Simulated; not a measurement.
## GdPd3: the Hubbard U worked by hand

Given the printed responses of GdPd3, obtain U by hand and check it against the program.

Program: an electronic-structure code. Level of theory: PBE, U by linear response; plane waves, collinear spin, no spin–orbit coupling. Results are calculated unless marked as measured.

The database entry behind the starting cell differs from later determinations by our own check (about 0.3 % short), so it need not match the best structure at ambient conditions.

**1. Set-up**

The structure is cubic, space group Pm-3m (No. 221). The conventional cell has a = 4.080 Å, b = 4.080 Å, c = 4.080 Å, α = 90.00°, β = 90.00°, γ = 90.00°. Nearest to Gd lie 12 Pd at 2.88 Å. Nearest to Pd lie 4 Gd at 2.88 Å and 8 Pd at 2.88 Å. Farther neighbours are not listed.

**2. The response run**

input.yaml reads:

```yaml
crystal:
  lattice:
    - [4.08, 0.0, 0.0]
    - [0.0, 4.08, 0.0]
    - [0.0, 0.0, 4.08]
  atoms:
    - { symbol: Gd, position: [0.0, 0.0, 0.0], spin: 7.7 }
    - { symbol: Pd, position: [0.0, 0.5, 0.5] }
    - { symbol: Pd, position: [0.5, 0.0, 0.5] }
    - { symbol: Pd, position: [0.5, 0.5, 0.0] }
magnetization:
  spin_polarized: true
kpoints:
  mp_grid: { grid: [8, 8, 8] }
hamiltonian:
  xc: pbe
  hubbard:
    sites: [{ species: Gd, l: f, u_eff: linear-response }]
    lr: { qmesh: [2, 2, 2] }
scf:
  occupations: { method: fermi_dirac, width: 0.1 }
output:
  eigenvalues: true
```

On the command line:

```console
dft run input.yaml --threads 2 --pin off --max-ram 5120MiB --backend cpu --events-out ev --progress --plain --runs-dir out
```

Numbers of over 12 decimals in the logs are rounded to 6 here.

What it wrote:

```text
Gd: projections on atomic orbitals take those of the free atom [Kr 4d10] 4f7 5s2 5p6 5d1 6s2, of charge +0.00 (hamiltonian.pseudopotentials.projection_atoms); the dataset's partial waves leave at most 2.5e-4 of an orbital's norm unspanned inside its sphere
[...]
k-point 1 ↑: bands = [... 32 lower, 16.6282, 17.7772, 17.8845, 18.2835, 18.5472, 18.5472, 18.8430, 21.2927, ... 8 higher]
  k-point 2 ↑: bands = [... 32 lower, 16.8054, 17.5386, 17.8688, 17.8688, 17.8877, 18.0377, 18.8437, 19.7281, ... 8 higher]
  k-point 34 ↓: bands = [... 32 lower, 21.3600, 21.3600, 21.3600, 21.7675, 21.7675, 21.7675, 22.5582, 22.5582, ... 8 higher]
Occupation matrices written to <dir>
[key lines of the parts left out:]
SCF converged after 14 iterations
Magnetization: 7.0585 μB (39.5293 up, 32.4707 down)
Free energy (F): -30253.898063 eV
Fermi energy:    18.893139 eV
```

Elapsed: 2.9 min, on 2 threads of Arm Neoverse V2, shared host; peak memory 1 GiB; 5.7 min of CPU time.

The cell holds one Gd shell, so at each wavevector the bare response χ₀ and the screened one χ are single numbers (electrons per eV of shift):

| q (fractions) | weight | χ₀ | χ |
| --- | --- | --- | --- |
| 0 0 0 | 0.125 | -0.07669 | -0.056 |
| 0 0 -0.5 | 0.375 | -0.07783 | -0.05607 |
| 0 -0.5 -0.5 | 0.375 | -0.07806 | -0.05629 |
| -0.5 -0.5 -0.5 | 0.125 | -0.07752 | -0.05607 |

**3. U from the wavevectors**

In the supercell that the mesh stands for, the matrices χ₀ and χ are diagonal in q. The on-site element of χ₀⁻¹ − χ⁻¹ is then the weighted mean of 1/χ₀(q) − 1/χ(q):

| q | 1/χ₀ | 1/χ | difference (eV) | × weight |
| --- | --- | --- | --- | --- |
| 0 0 0 | -13.040 | -17.857 | 4.818 | 0.602 |
| 0 0 -0.5 | -12.849 | -17.835 | 4.986 | 1.870 |
| 0 -0.5 -0.5 | -12.811 | -17.765 | 4.954 | 1.858 |
| -0.5 -0.5 -0.5 | -12.900 | -17.835 | 4.935 | 0.617 |

The sum is U = 4.95 eV.

**4. A self-consistent U**

input.yaml, the sections that differ from step 2:

```yaml
kpoints:
  mp_grid: { grid: [7, 7, 7] }
hamiltonian:
  xc: pbe
  hubbard:
    sites: [{ species: Gd, l: f, u_eff: self-consistent }]
    lr: { max_cycles: 12 }
# crystal, magnetization, scf, output: as in step 2
```

What it wrote:

```text
[...]
LR-U cycle 1: input U_eff = [0.000] eV
Crystal: 4 atoms, lattice volume = 67.917 Å³
Basis set: ecut = 420 eV, 1357 PW (Γ)
Bands: 48, of which v1, the nominal top of the filled ones, is band 36 counted from 1 (35 counted from 0)
Symmetry: 48 space group operations
[...]
k-points: 20 of 343
[...]
Starting moments: Σ|m| = 7.7 μB on 1 of 4 sites
[...]
k-point 1 ↑: bands = [... 32 lower, 16.6535, 17.7529, 17.8918, 18.2587, 18.4693, 18.4693, 18.8474, 21.0785, ... 8 higher]
  k-point 2 ↑: bands = [... 32 lower, 16.8625, 17.4600, 17.6616, 17.6616, 17.8318, 18.0077, 18.8483, 19.2851, ... 8 higher]
  k-point 19 ↓: bands = [... 32 lower, 20.8630, 21.2968, 21.2968, 21.8161, 21.8161, 22.1149, 22.1308, 22.1321, ... 8 higher]
Occupation matrices written to <dir>
[key lines of the parts left out:]
SCF converged after 16 iterations
Magnetization: 7.0723 μB (39.5362 up, 32.4638 down)
Free energy (F): -30253.923085 eV
Fermi energy:    18.994725 eV
```

Elapsed: 73 s, on 2 threads; peak memory 0.5 GiB; 2.4 min of CPU time.

This run (PBE, one cell, self-consistent) fed each U back as the input of the next response:

| cycle | U in (eV) | U out (eV) |
| --- | --- | --- |
| 1 | 0 | 4.826 |
| 2 | 4.826 | 3.792 |
| 3 | 3.792 | 4.019 |
| last | ? | ? |

Take U out as linear in U in through cycles 2 and 3: the slope is (4.019 − 3.792) / (3.792 − 4.826) = -0.220, and the fixed point U = (3.792 − (-0.220) × 4.826) / (1 − (-0.220)) = 3.98 eV.

**5. What came out**

| Item | Value |
| --- | --- |
| U by hand | 4.95 eV |
| the program's plain matrix element | 4.95 eV |
| the U that it reports | 4.95 eV |
| fixed point from cycles 2 and 3 | 3.98 eV |
| U after 6 cycles | 3.98 eV |

In words: The hand sum gives 4.95 eV against the program's plain element of 4.95 eV. The point q = 0 alone, where all images are shifted together, would give 4.82 eV. Inverting the averaged responses instead, 1/⟨χ₀⟩ − 1/⟨χ⟩ = 4.95 eV, leaves out how a shift on one site moves its neighbours. The line through two cycles predicts 3.98 eV; the run ended at 3.98 eV after 6 cycles. A slope between −1 and 0 makes the cycles close in from both sides. That run uses one cell, so its U is not converged with the distance between images. U belongs to the state on which the response was measured and to the projectors (the default); the state printed in the log is the closing SCF at the computed U.

[Logs and program files are shortened in this print: banners, set-up blocks, solver, clock and traceback lines can be left out without a mark of their own.]

[Logs are printed without paths, hosts, clocks, repeated set-up lines and the standing remarks that a program may print on its own settings, such as how far it seeks lower states.]

[Hosts, paths, dates, database ids (printed as entryN), source tags and the programs' standing remarks are cut or masked in the printed files.]

[Where a cell is said to come from a database of computed structures, the database is the Materials Project.]
